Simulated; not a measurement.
## Predicting a coupling of SrCoO3 from a short series in isotropic strain

How does one exchange coupling of SrCoO3 follow strain? One row of the series is withheld as a test of the fit.

Program: an electronic-structure code. Level of theory: PBEsol with U = 3.5 eV on Co d; plane-wave spin-polarised DFT, collinear, PAW, exchange couplings from one run's states; PAW set soft_1. Results are calculated unless marked as measured.

### Step 1. Set-up

The structure is cubic, space group Pm-3m (No. 221). Conventional cell: a = 3.829 Å, b = 3.829 Å, c = 3.829 Å, α = 90.00°, β = 90.00°, γ = 90.00°. Nearest to Sr lie 12 O at 2.71 Å. Nearest to Co lie 6 O at 1.91 Å. Nearest to O lie 2 Co at 1.91 Å and 4 Sr at 2.71 Å. Farther neighbours and most contacts between anions are not listed.

### Step 2. The reference run

Contents of input.yaml:

```yaml
crystal:
  lattice:
    - [3.8289, 0.0, 0.0]
    - [0.0, 3.8289, 0.0]
    - [0.0, 0.0, 3.8289]
  atoms:
    - { symbol: Sr, position: [0.0, 0.0, 0.0] }
    - { symbol: Co, position: [0.5, 0.5, 0.5], spin: 2.2 }
    - { symbol: O, position: [0.5, 0.5, 0.0] }
    - { symbol: O, position: [0.0, 0.5, 0.5] }
    - { symbol: O, position: [0.5, 0.0, 0.5] }
magnetization:
  spin_polarized: true
kpoints:
  mp_grid: { grid: [8, 8, 8] }
  band_path:
    path:
      - [0.0, 0.0, 0.0]
      - [0.0, 0.5, 0.0]
      - [0.5, 0.5, 0.0]
      - [0.0, 0.0, 0.0]
      - [0.5, 0.5, 0.5]
      - [0.0, 0.5, 0.0]
      - [0.5, 0.5, 0.5]
    npoints: 11
hamiltonian:
  xc: pbesol
  hubbard:
    sites: [{ species: Co, l: d, u_eff: 3.5, starting_ns: occupation_matrices }]
    projectors: ortho-atomic
  pseudopotentials: { kind: paw, paw: { folder: soft_1 }, xc_functional: pbe }
scf:
  occupations: { method: fermi_dirac, width: 0.05 }
  lower_state_search: "off"
output:
  write_bands: true
  eigenstates:
    nscf_kmesh: { grid: [8, 8, 8] }
    top_band: c46
    exchange_couplings: { magnetic: [{ species: Co }] }
checkpoint:
  read: ground.run
```

Launch:

```
$ dft run input.yaml --threads 4 --pin off --max-ram 8192MiB --backend cpu --events-out ev --progress --plain --runs-dir out
```

Numbers of over 12 decimals in the logs are rounded to 6 here.

What it wrote:

```text
[...]
k-point 0 ↑: bands = [... 19 lower, 8.6598, 8.7420, 8.7420, 9.4666, 9.4666, 9.4752, 15.7172, 15.7172, ... 2 higher]
  k-point 1 ↑: bands = [... 19 lower, 8.5614, 8.7064, 8.7593, 9.4334, 9.4426, 9.4551, 15.9896, 16.0043, ... 2 higher]
  k-point 2 ↑: bands = [... 19 lower, 8.2607, 8.7478, 8.8148, 9.3473, 9.4170, 9.5712, 16.6936, 16.7124, ... 2 higher]
  k-point 149 ↓: bands = [... 19 lower, 10.2577, 10.2591, 11.3171, 11.3175, 14.6238, 14.6239, 17.4095, 17.4095, ... 2 higher]
Occupation matrices written to <dir>
[key lines of the parts left out:]
SCF converged after 21 iterations
Magnetization: 2.8084 μB (23.9042 up, 21.0958 down)
Free energy (F): -10266.576995 eV
Fermi energy:    10.221571 eV
```

It took 5.6 min on 4 threads of Arm Neoverse V1, shared host; peak memory 1.5 GiB; 22 min of CPU time.

The state is ferromagnetic, the couplings are taken by the formula for constrained moments, and E = −Σ J_ij e_i·e_j over ordered pairs of unit vectors. The series follows the Co–Co pairs at 3.83 Å that are the strongest in this run. The other runs scale the cell and the atoms with it by 1 + ε, without relaxing, and converge the same order anew.

### Step 3. The series

| strain ε (%) | J (meV) | mean-field temperature (K) | largest moment (μB) | cheapest rotation on the mesh | gap |
| --- | --- | --- | --- | --- | --- |
| -4 | 36.56 | 1471 | 2.01 | not negative | none |
| -2 | ? | ? | ? | ? | ? |
| 0 | 31.32 | 1246 | 2.22 | not negative | none |
| +2 | 26.55 | 1047 | 2.34 | not negative | none |
| +4 | 20.59 | 796 | 2.47 | not negative | none |

The cheapest rotation is the lowest energy of a small turn of the moments; a negative one marks a state that is not the lowest by its couplings. Wanted: J at strain ε = -2 %.

### Step 4. The fit

J is a net of several terms, and no law is assured; as a first guess try a power of the distance, |J| ∝ d^(−n), a straight line of ln|J| against ln(1 + ε): ln|J| = a + b ln(1 + ε), with n = −b.

| x = ln(1 + ε) | y = ln\|J\| | x − x̄ | y − ȳ | fit |
| --- | --- | --- | --- | --- |
| -0.04082 | 3.599 | -0.0454 | 0.262 | 3.648 |
| 0 | 3.444 | -0.00455 | 0.107 | 3.368 |
| 0.01980 | 3.279 | 0.0153 | -0.0577 | 3.232 |
| 0.03922 | 3.025 | 0.0347 | -0.312 | 3.099 |

With x̄ = 0.004550 and ȳ = 3.337, least squares gives b = Σ(x − x̄)(y − ȳ)/Σ(x − x̄)² = -6.853 and a = ȳ − b x̄ = 3.368. At x = -0.02020 the line gives y = 3.506, so J = 33.3 meV.

### Step 5. Outcome

| Property | Result |
| --- | --- |
| J predicted by the fit | 33.3 meV |
| J of the withheld run | 33.9 meV |
| mean-field temperature of the withheld run | 1382 K |
| largest moment of the withheld run | 2.10 μB |
| its cheapest rotation and gap | not negative, none |

**Reading.** The fit predicts 33.3 meV, and the withheld run gave 33.9 meV: a miss of 1.7 %. The line holds the rows used within 8 % of J. No exponent is read from so poor a fit. In 3 of the 5 runs the program gave no Tyablikov temperature (mean unsettled).

To bear in mind: Computed site moments are counted inside spheres whose size follows the cell. Atoms were strained with the cell and not relaxed. Temperatures are mean-field values for classical spins, which lie above the model's own transition. Against total energies, these couplings put the other orders at 102 meV («antiferro q=(0,0,1/2) +−», self-consistent 72), 221 meV («antiferro q=(0,1/2,1/2) +−», self-consistent 121) and 357 meV («antiferro q=(1/2,1/2,1/2) +−», self-consistent 219) a magnetic atom above «ferro +» (free energies at a smearing of 0.05 eV; pairs out to 10.8 Å, the last 1 Å of which moves the sums by up to 1.0e-4 meV; q in fractions of the reciprocal vectors of the smallest cell; some runs did not keep their typed orbital occupations). The cell is a database entry; whether it is the phase that this substance takes at low temperature was not checked, so the results belong to this structure alone. The program's own search for lower states was off in the run that this rests on. This state has no gap, for one spin at least. Whether the real crystal is a metal was not checked: correlation or a distortion that this level or cell lacks can open a gap in such compounds, and a U can create order in a metal.

[Logs and program files are shortened in this print: banners, set-up blocks, solver, clock and traceback lines can be left out without a mark of their own.]

[Logs are printed without paths, hosts, clocks, repeated set-up lines and the standing remarks that a program may print on its own settings, such as how far it seeks lower states.]

[Hosts, paths, dates, database ids (printed as entryN), source tags and the programs' standing remarks are cut or masked in the printed files.]

[Where a cell is said to come from a database of computed structures, the database is the Materials Project.]
